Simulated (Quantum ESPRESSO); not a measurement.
## Phonon transport in GaP (F-43m) with pw.x and phono3py

How well does the lattice of GaP conduct heat, and how do the transport settings change the answer?

Main program and level: Quantum ESPRESSO 7.5; DFT LDA, scalar-relativistic, plane waves, GBRV ultrasoft pseudopotentials.

### Step 1. The starting structure

Symmetry: F-43m, No. 216, cubic system. The conventional cell has a = 5.451 Å, b = 5.451 Å, c = 5.451 Å, α = 90.00°, β = 90.00°, γ = 90.00°. Nearest to Ga lie 4 P at 2.36 Å. P has 4 Ga at 2.36 Å nearest. Farther neighbours are not listed.

### Step 2. Probe on a coarse mesh

A cheap single point shows whether the cell is a metal or an insulator and how far it is from rest; that sets the k-mesh and the occupations of what follows.

probe.in reads:

```
&control
   calculation = 'scf'
   prefix = 'x'
   outdir = './tmp'
   pseudo_dir = './pseudo'
   tprnfor = .true.
   tstress = .true.
   verbosity = 'high'
/
&system
   ibrav = 0
   nat = 2
   ntyp = 2
   ecutwfc = 45.0
   ecutrho = 270.0
   occupations = 'smearing'
   smearing = 'gaussian'
   degauss = 0.01
/
&electrons
   conv_thr = 1.0d-07
   mixing_beta = 0.7
   electron_maxstep = 100
/
ATOMIC_SPECIES
 Ga     69.7230  Ga.upf
 P      30.9738  P.upf
CELL_PARAMETERS angstrom
     0.000000000    2.725250000    2.725250000
     2.725250000    0.000000000    2.725250000
     2.725250000    2.725250000    0.000000000
ATOMIC_POSITIONS crystal
 Ga     0.000000000   0.000000000   0.000000000
 P      0.250000000   0.250000000   0.250000000
K_POINTS automatic
 6 6 6 0 0 0
```

The run is started by

```sh
$ OMP_NUM_THREADS=1 mpirun -n 8 pw.x -nk 8 -in probe.in > probe.out
```

Log:

```text
Program PWSCF v.7.5

     This program is part of the open-source Quantum ESPRESSO suite
     for quantum simulation of materials; please cite
         "P. Giannozzi et al., J. Phys.:Condens. Matter 21 395502 (2009);
         "P. Giannozzi et al., J. Phys.:Condens. Matter 29 465901 (2017);
         "P. Giannozzi et al., J. Chem. Phys. 152 154105 (2020);
     in publications or presentations arising from this work. More details at

     Message from routine setup:
     using ibrav=0 with symmetry is DISCOURAGED, use correct ibrav instead

     G-vector sticks info
     --------------------
     sticks:   dense  smooth     PW     G-vecs:    dense   smooth      PW
     Sum         979     661    199                20395    11113    1917

     Using Slab Decomposition

     bravais-lattice index     =            0
     lattice parameter (alat)  =       7.2832  a.u.
     unit-cell volume          =     273.1780 (a.u.)^3
     number of atoms/cell      =            2
     number of atomic types    =            2
     number of electrons       =        24.00
     number of Kohn-Sham states=           16
     kinetic-energy cutoff     =      45.0000  Ry
     charge density cutoff     =     270.0000  Ry
     scf convergence threshold =      1.0E-07
     mixing beta               =       0.7000
     number of iterations used =            8  plain     mixing
     Exchange-correlation=  SLA  PZ   NOGX NOGC
                           (   1   1   0   0   0   0   0)

     celldm(1)=   7.283166  celldm(2)=   0.000000  celldm(3)=   0.000000
     celldm(4)=   0.000000  celldm(5)=   0.000000  celldm(6)=   0.000000

     crystal axes: (cart. coord. in units of alat)
               a(1) = (   0.000000   0.707107   0.707107 )
               a(2) = (   0.707107   0.000000   0.707107 )
               a(3) = (   0.707107   0.707107   0.000000 )

     reciprocal axes: (cart. coord. in units 2 pi/alat)
               b(1) = ( -0.707107  0.707107  0.707107 )
               b(2) = (  0.707107 -0.707107  0.707107 )
               b(3) = (  0.707107  0.707107 -0.707107 )

     PseudoPot. # 1 for Ga read from file:
     ./pseudo/Ga.upf
     Pseudo is Ultrasoft + core correction, Zval = 19.0
     Using radial grid of  871 points,  6 beta functions with:
                l(1) =   0
                l(2) =   0
                l(3) =   1
                l(4) =   1
                l(5) =   2
                l(6) =   2
     Q(r) pseudized with  8 coefficients,  rinner =    1.250   1.250   1.250
                                                       1.250   1.250

     PseudoPot. # 2 for P  read from file:
     ./pseudo/P.upf
     Pseudo is Ultrasoft + core correction, Zval =  5.0
     Using radial grid of  903 points,  6 beta functions with:
                l(1) =   0
                l(2) =   0
                l(3) =   1
                l(4) =   1
                l(5) =   2
                l(6) =   2
     Q(r) pseudized with  8 coefficients,  rinner =    1.300   1.300   1.300
                                                       1.300   1.300

     atomic species   valence    mass     pseudopotential
     Ga               19.00    69.72300     Ga( 1.00)
     P                 5.00    30.97380     P ( 1.00)

     24 Sym. Ops. (no inversion) found

                                    s                        frac. trans.

      isym =  1     identity

 cryst.   s( 1) = (     1          0          0      )
                  (     0          1          0      )
                  (     0          0          1      )

 cart.    s( 1) = (  1.0000000 -0.0000000  0.0000000 )
                  ( -0.0000000  1.0000000  0.0000000 )
                  ( -0.0000000  0.0000000  1.0000000 )

      isym =  2     180 deg rotation - cart. axis [0,0,1]

 cryst.   s( 2) = (     0          1         -1      )
                  (     1          0         -1      )
                  (     0          0         -1      )

 cart.    s( 2) = ( -1.0000000  0.0000000  0.0000000 )
                  (  0.0000000 -1.0000000  0.0000000 )
                  (  0.0000000 -0.0000000  1.0000000 )

      isym =  3     180 deg rotation - cart. axis [0,1,0]

 cryst.   s( 3) = (     0         -1          1      )
                  (     0         -1          0      )
                  (     1         -1          0      )

 cart.    s( 3) = ( -1.0000000 -0.0000000 -0.0000000 )
                  (  0.0000000  1.0000000 -0.0000000 )
                  (  0.0000000  0.0000000 -1.0000000 )

      isym =  4     180 deg rotation - cart. axis [1,0,0]

 cryst.   s( 4) = (    -1          0          0      )
                  (    -1          0          1      )
                  (    -1          1          0      )

 cart.    s( 4) = (  1.0000000  0.0000000 -0.0000000 )
                  ( -0.0000000 -1.0000000 -0.0000000 )
                  ( -0.0000000 -0.0000000 -1.0000000 )

      isym =  5     120 deg rotation - cart. axis [-1,-1,-1]

 cryst.   s( 5) = (     0          0          1      )
[...]
cart.    s( 5) = (  0.0000000  1.0000000 -0.0000000 )
[...]
isym =  6     120 deg rotation - cart. axis [-1,1,1]

 cryst.   s( 6) = (     1         -1          0      )
[...]
cart.    s( 6) = ( -0.0000000 -1.0000000 -0.0000000 )
[...]
isym =  7     120 deg rotation - cart. axis [1,1,-1]

 cryst.   s( 7) = (    -1          1          0      )
[...]
cart.    s( 7) = ( -0.0000000  1.0000000  0.0000000 )
[...]
isym =  8     120 deg rotation - cart. axis [1,-1,1]

 cryst.   s( 8) = (     0          0         -1      )
[...]
cart.    s( 8) = (  0.0000000 -1.0000000  0.0000000 )
[...]
isym =  9     120 deg rotation - cart. axis [1,1,1]

 cryst.   s( 9) = (     0          1          0      )
[...]
cart.    s( 9) = ( -0.0000000  0.0000000  1.0000000 )
[...]
isym = 10     120 deg rotation - cart. axis [-1,1,-1]

 cryst.   s(10) = (    -1          0          1      )
[...]
cart.    s(10) = (  0.0000000 -0.0000000  1.0000000 )
[...]
isym = 11     120 deg rotation - cart. axis [1,-1,-1]

 cryst.   s(11) = (     1          0         -1      )
[...]
cart.    s(11) = (  0.0000000  0.0000000 -1.0000000 )
[...]
isym = 12     120 deg rotation - cart. axis [-1,-1,1]

 cryst.   s(12) = (     0         -1          0      )
[...]
-86.2171 -86.2171 -86.2170  -7.1527  -7.1227  -7.1227  -7.0301  -7.0301
    -4.6822   5.0431   7.1095   7.1095   9.7259  11.8225  11.8225  12.3632

     occupation numbers
     1.0000   1.0000   1.0000   1.0000   1.0000   1.0000   1.0000   1.0000
     1.0000   1.0000   1.0000   1.0000   0.0000   0.0000   0.0000   0.0000

          k = 0.2357 0.2357-0.2357 (  1399 PWs)   bands (ev):

   -86.2171 -86.2171 -86.2170  -7.1919  -7.1101  -7.1101  -7.0267  -7.0267
    -3.7264   2.2082   6.5688   6.5688   9.2076  12.2025  12.2025  14.8869

     occupation numbers
     1.0000   1.0000   1.0000   1.0000   1.0000   1.0000   1.0000   1.0000
     1.0000   1.0000   1.0000   1.0000   0.0000   0.0000   0.0000   0.0000

          k =-0.3536-0.3536 0.3536 (  1404 PWs)   bands (ev):

   -86.2173 -86.2170 -86.2170  -7.2099  -7.1057  -7.1057  -7.0229  -7.0229
    -2.9484   0.7662   6.3562   6.3562   8.9797  12.1081  12.1081  15.5274

     occupation numbers
     1.0000   1.0000   1.0000   1.0000   1.0000   1.0000   1.0000   1.0000
     1.0000   1.0000   1.0000   1.0000   0.0000   0.0000   0.0000   0.0000

          k = 0.2357 0.0000-0.0000 (  1383 PWs)   bands (ev):

[...]
occupation numbers
[...]
k = 0.3536 0.1179-0.1179 (  1384 PWs)   bands (ev):

[...]
occupation numbers
[...]
k =-0.2357-0.4714 0.4714 (  1398 PWs)   bands (ev):

[...]
occupation numbers
[...]
k =-0.1179-0.3536 0.3536 (  1398 PWs)   bands (ev):

[...]
occupation numbers
[...]
k = 0.0000-0.2357 0.2357 (  1380 PWs)   bands (ev):

[...]
occupation numbers
[...]
k = 0.4714 0.0000-0.0000 (  1379 PWs)   bands (ev):

[...]
occupation numbers
[...]
k =-0.1179-0.5893 0.5893 (  1386 PWs)   bands (ev):

[...]
occupation numbers
[...]
k =-0.0000-0.4714 0.4714 (  1386 PWs)   bands (ev):

[...]
occupation numbers
[...]
k =-0.7071 0.0000 0.0000 (  1362 PWs)   bands (ev):

[...]
occupation numbers
[...]
k =-0.2357-0.4714 0.7071 (  1392 PWs)   bands (ev):

[...]
occupation numbers
[...]
k =-0.1179-0.3536 0.5893 (  1400 PWs)   bands (ev):

   -86.2171 -86.2170 -86.2169  -7.2205  -7.0964  -7.0782  -7.0414  -7.0226
    -2.2704   0.9966   3.7427   4.9771  11.2785  11.9003  13.7106  15.1728

     occupation numbers
     1.0000   1.0000   1.0000   1.0000   1.0000   1.0000   1.0000   1.0000
     1.0000   1.0000   1.0000   1.0000   0.0000   0.0000   0.0000   0.0000

          k =-0.7071 0.2357 0.0000 (  1396 PWs)   bands (ev):

   -86.2171 -86.2169 -86.2169  -7.2314  -7.0850  -7.0702  -7.0513  -7.0170
    -1.9552   0.7756   4.0674   4.1740  10.8304  11.0074  14.8997  14.9256

     occupation numbers
     1.0000   1.0000   1.0000   1.0000   1.0000   1.0000   1.0000   1.0000
     1.0000   1.0000   1.0000   1.0000   0.0000   0.0000   0.0000   0.0000

     the Fermi energy is     8.2174 ev

!    total energy              =    -430.59308852 Ry
     estimated scf accuracy    <       0.00000008 Ry
     smearing contrib. (-TS)   =      -0.00000000 Ry
     internal energy E=F+TS    =    -430.59308852 Ry

     The total energy is F=E-TS. E is the sum of the following terms:
     one-electron contribution =    -396.64403575 Ry
     hartree contribution      =     206.35240791 Ry
     xc contribution           =     -53.68655706 Ry
     ewald contribution        =    -186.61490362 Ry

     convergence has been achieved in  10 iterations

     Forces acting on atoms (cartesian axes, Ry/au):

     atom    1 type  1   force =     0.00000000    0.00000000   -0.00000000
     atom    2 type  2   force =    -0.00000000   -0.00000000    0.00000000
     The non-local contrib.  to forces
     atom    1 type  1   force =     0.00000000    0.00000000   -0.00000000
     atom    2 type  2   force =     0.00000000    0.00000000   -0.00000000
     The ionic contribution  to forces
     atom    1 type  1   force =    -0.00000000    0.00000000   -0.00000000
     atom    2 type  2   force =     0.00000000   -0.00000000    0.00000000
     The local contribution  to forces
     atom    1 type  1   force =     0.00000000   -0.00000000    0.00000000
     atom    2 type  2   force =     0.00000000   -0.00000000   -0.00000000
     The core correction contribution to forces
     atom    1 type  1   force =     0.00000000   -0.00000000    0.00000000
     atom    2 type  2   force =    -0.00000000    0.00000000   -0.00000000
     The Hubbard contrib.    to forces
     atom    1 type  1   force =     0.00000000    0.00000000    0.00000000
     atom    2 type  2   force =     0.00000000    0.00000000    0.00000000
     The SCF correction term to forces
     atom    1 type  1   force =    -0.00000000    0.00000000   -0.00000000
     atom    2 type  2   force =    -0.00000000   -0.00000000   -0.00000000

     Total force =     0.000000     Total SCF correction =     0.000000

     Computing stress (Cartesian axis) and pressure

          total   stress  (Ry/bohr**3)                   (kbar)     P=      -37.33
  -0.00025374  -0.00000000  -0.00000000          -37.33       -0.00       -0.00
  -0.00000000  -0.00025374  -0.00000000           -0.00      -37.33       -0.00
  -0.00000000  -0.00000000  -0.00025374           -0.00       -0.00      -37.33

     kinetic stress (kbar)  10010.93     -0.00      0.00
                                0.00  10010.93     -0.00
                                0.00     -0.00  10010.93

     local   stress (kbar) -12224.22      0.00      0.00
                                0.00 -12224.22      0.00
                                0.00      0.00 -12224.22

     nonloc. stress (kbar)   6496.78      0.00     -0.00
                                0.00   6496.78      0.00
                               -0.00      0.00   6496.78

     hartree stress (kbar)  37039.94     -0.00      0.00
                               -0.00  37039.94      0.00
                                0.00      0.00  37039.94

     exc-cor stress (kbar)  -2281.22      0.00      0.00
                                0.00  -2281.22      0.00
                                0.00      0.00  -2281.22

     corecor stress (kbar)  -5582.45     -0.00     -0.00
                               -0.00  -5582.45     -0.00
                               -0.00     -0.00  -5582.45

     ewald   stress (kbar) -33497.09     -0.00     -0.00
                               -0.00 -33497.09      0.00
                               -0.00      0.00 -33497.09

     hubbard stress (kbar)      0.00      0.00      0.00
                                0.00      0.00      0.00
                                0.00      0.00      0.00

     DFT-D   stress (kbar)      0.00      0.00      0.00
[...]
XDM     stress (kbar)      0.00      0.00      0.00
[...]
dft-nl  stress (kbar)      0.00      0.00      0.00
                                0.00      0.00      0.00
                                0.00      0.00      0.00

     TS-vdW  stress (kbar)      0.00      0.00      0.00
                                0.00      0.00      0.00
                                0.00      0.00      0.00

     MDB     stress (kbar)      0.00      0.00      0.00
                                0.00      0.00      0.00
                                0.00      0.00      0.00

     3D-RISM stress (kbar)      0.00      0.00      0.00
                                0.00      0.00      0.00
                                0.00      0.00      0.00

     Writing all to output data dir ./tmp/x.save/ :
     XML data file, charge density, pseudopotentials, collected wavefunctions

   JOB DONE.
```

Wall time 23 s (8 MPI ranks of Intel Xeon at 2.50GHz (Skylake/Cascade Lake), shared host).

This step gave:

```
volume per atom   : 20.24 Å³
pressure          : -3.733 GPa
gap on the k-mesh : 1.492 eV
```

The start is under -3.7 GPa at this level and looks like an insulator or semiconductor on this mesh.

[end of part 1 of 2]

[Logs are printed without paths, hosts, clocks, repeated set-up lines and the standing remarks that a program may print on its own settings, such as how far it seeks lower states.]

[Hosts, paths, dates, database ids (printed as entryN), source tags and the programs' standing remarks are cut or masked in the printed files.]

[A step with changed settings may run another functional than the one named; its input shows which.]

[Of the runs on displaced cells, only some may be shown.]
